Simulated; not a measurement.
# HfC (Fm-3m): a Bloch–Grüneisen fit of the computed resistivity

Can the computed ρ(T) of HfC (Fm-3m) be held by the Bloch–Grüneisen form, and does the fit predict a row it has not seen?

The resistivities were computed with an electronic-structure code (DFT PBE, scalar-relativistic, plane waves, PAW; PAW set soft_1) from the linearised Boltzmann equation with harmonic phonons, on q 4×4×4, k 20×20×20, scattering 28×28×28; the fit below is done by hand on them.

## 1. Computed resistivities

Symmetry: Fm-3m, No. 225, cubic system. Conventional cell: a = 4.652 Å, b = 4.652 Å, c = 4.652 Å, α = 90.00°, β = 90.00°, γ = 90.00°. Around Hf on site b lie 6 C at 2.33 Å. C on site a is surrounded by 6 Hf at 2.33 Å.

This is the relaxed cell of the run, from steps not shown here.

The resistivity from 50 to 800 K, with one row held back; the colder rows stay outside the fit and test it at the end:

```
T (K)  ρ (μΩ cm)
   50     0.3024
   80      1.044
  100          ?
  150      3.788
  200      6.771
  273         12
  300      14.03
  400      21.49
  500      28.66
  600      35.49
  800      48.33
```

The resistivity is not converged: the component that moves most changes by 11 % between the two finest meshes at 300 K. No spin–orbit coupling, which matters for Hf.

## 2. The fit

Bloch and Grüneisen's form is ρ(T) = A (T/Θ)⁵ J₅(Θ/T), with J₅(z) the integral of x⁵/((eˣ − 1)(1 − e⁻ˣ)) from 0 to z. It goes as T⁵ far below Θ and as A T/(4Θ) far above. For a trial Θ the best A is the geometric mean of ρ/[(T/Θ)⁵ J₅] over the rows, and the scatter of that ratio measures the fit:

```
Θ (K)  A (μΩ cm)  scatter (%)
  244      39.01         42.3
  326      58.94         26.5
  368      71.26         20.4
  408      84.51         18.2
  448      99.41         20.5
  510      126.1         29.8
  612      180.9         48.5
```

The scatter is least at Θ = 408 K, with A = 84.51 μΩ cm (18.2 % r.m.s.).

```
T (K)  computed     fit
   50    0.3024  0.2410
   80     1.044   1.283
  150     3.788   5.290
  200     6.771   8.292
  273        12   12.52
  300     14.03   14.04
  400     21.49   19.56
  500     28.66   24.96
  600     35.49   30.29
  800     48.33   40.83
```

## 3. Prediction and check

At T = 100 K, Θ/T = 4.080, J₅ = 31.06 and (T/Θ)⁵ = 8.85e-4, so the fit gives 2.322 μΩ cm. The computed value is 1.668 μΩ cm: the fit is off by +39.18 %. Outside its range, at 20 K, it gives 0.00298 against 0.008 μΩ cm computed, 0.37 times that; at that temperature the run's own test moves by 11 % between meshes. Among the rows used, the largest miss is +39.6 %, at 150 K.

## 4. Reading Θ and A

Θ = 408 K is 0.94 times ħω_log/k_B (434 K) and 0.42 of the highest phonon frequency (982 K). The high-temperature slope of the fit, A/(4Θ), is 0.0518 μΩ cm/K. The same slope from the run's transport coupling and plasma energy, 2π k_B λ_tr/(ħ ε₀ ω_p²) with λ_tr = 0.204 and ħω_p = 3.54 eV, is 0.0654 μΩ cm/K, +26.2 % from it. For comparison, the computed rows rise by 0.0642 μΩ cm/K between the two hottest.

## 5. Narrow wires and thin films

The product of resistivity and mean free path, 27.9 × 10⁻¹⁶ Ω m², is the run's value for a path that all electrons share, which depends on the Fermi surface alone. Divided by ρ(300 K) = 14.03 μΩ cm it gives a mean free path of 19.9 nm. With fully diffuse walls, Fuchs and Sondheimer's first-order forms are ρ = ρ₀(1 + 3ℓ/8d) for a film of thickness d and ρ = ρ₀(1 + 3ℓ/4d) for a square wire of side d; they assume one path and a spherical Fermi surface, and d well above ℓ.

```
d (nm)   ℓ/d  film (μΩ cm)  square wire (μΩ cm)
   100  0.20          15.1                 16.1
    40  0.50          16.6                 19.3
    20  1.00          19.3                 24.5
    10  1.99          24.5                 35.0
     5  3.98          35.0                 55.9
```

Grain boundaries add to it. Rows with ℓ/d near or above 1 lie outside the form's range.

## 6. Outcome

```
Θ                                                   : 408 K
A                                                   : 84.51 μΩ cm
scatter of the fit                                  : 18.2 %
held-back row at 100 K, fit against computed        : 2.322 against 1.668 μΩ cm
mean free path at 300 K, if all electrons share one : 19.9 nm
resistivity times mean free path                    : 27.9 × 10⁻¹⁶ Ω m²
```

**Reading.** Two numbers, Θ = 408 K and A = 84.5 μΩ cm, hold the computed ρ(T) from 50 to 800 K within 18.16 % r.m.s. and predict the held-back row within 39.18 %. At 20 K, outside the rows fitted, it gives 0.37 times the computed value. The misses are not random: the largest is +39.6 %, at 150 K. So large a scatter means that the form does not describe this metal. The narrower a wire against the mean free path, the more the product ρℓ weighs beside the bulk resistivity. By the run's own test the resistivity at 300 K moves by 11 % between its two finest scattering meshes. Spin–orbit coupling is left out. The fit describes the calculation: impurities, thermal expansion, changes of phase and anharmonicity are in neither.

Measured cost: 32 s on 1 × NVIDIA GB200 (shared by up to 2 runs) with 16 threads of Arm Neoverse V2, shared host (DFPT phonons and electron-phonon coupling, PBE, HfC, 2 atoms, k-mesh 20×20×20, cutoff 420 eV, q-mesh 4×4×4, dense mesh 28×28×28).

[Logs are printed without paths, hosts, clocks, repeated set-up lines and the standing remarks that a program may print on its own settings, such as how far it seeks lower states.]

[Hosts, paths, dates, database ids (printed as entryN), source tags and the programs' standing remarks are cut or masked in the printed files.]
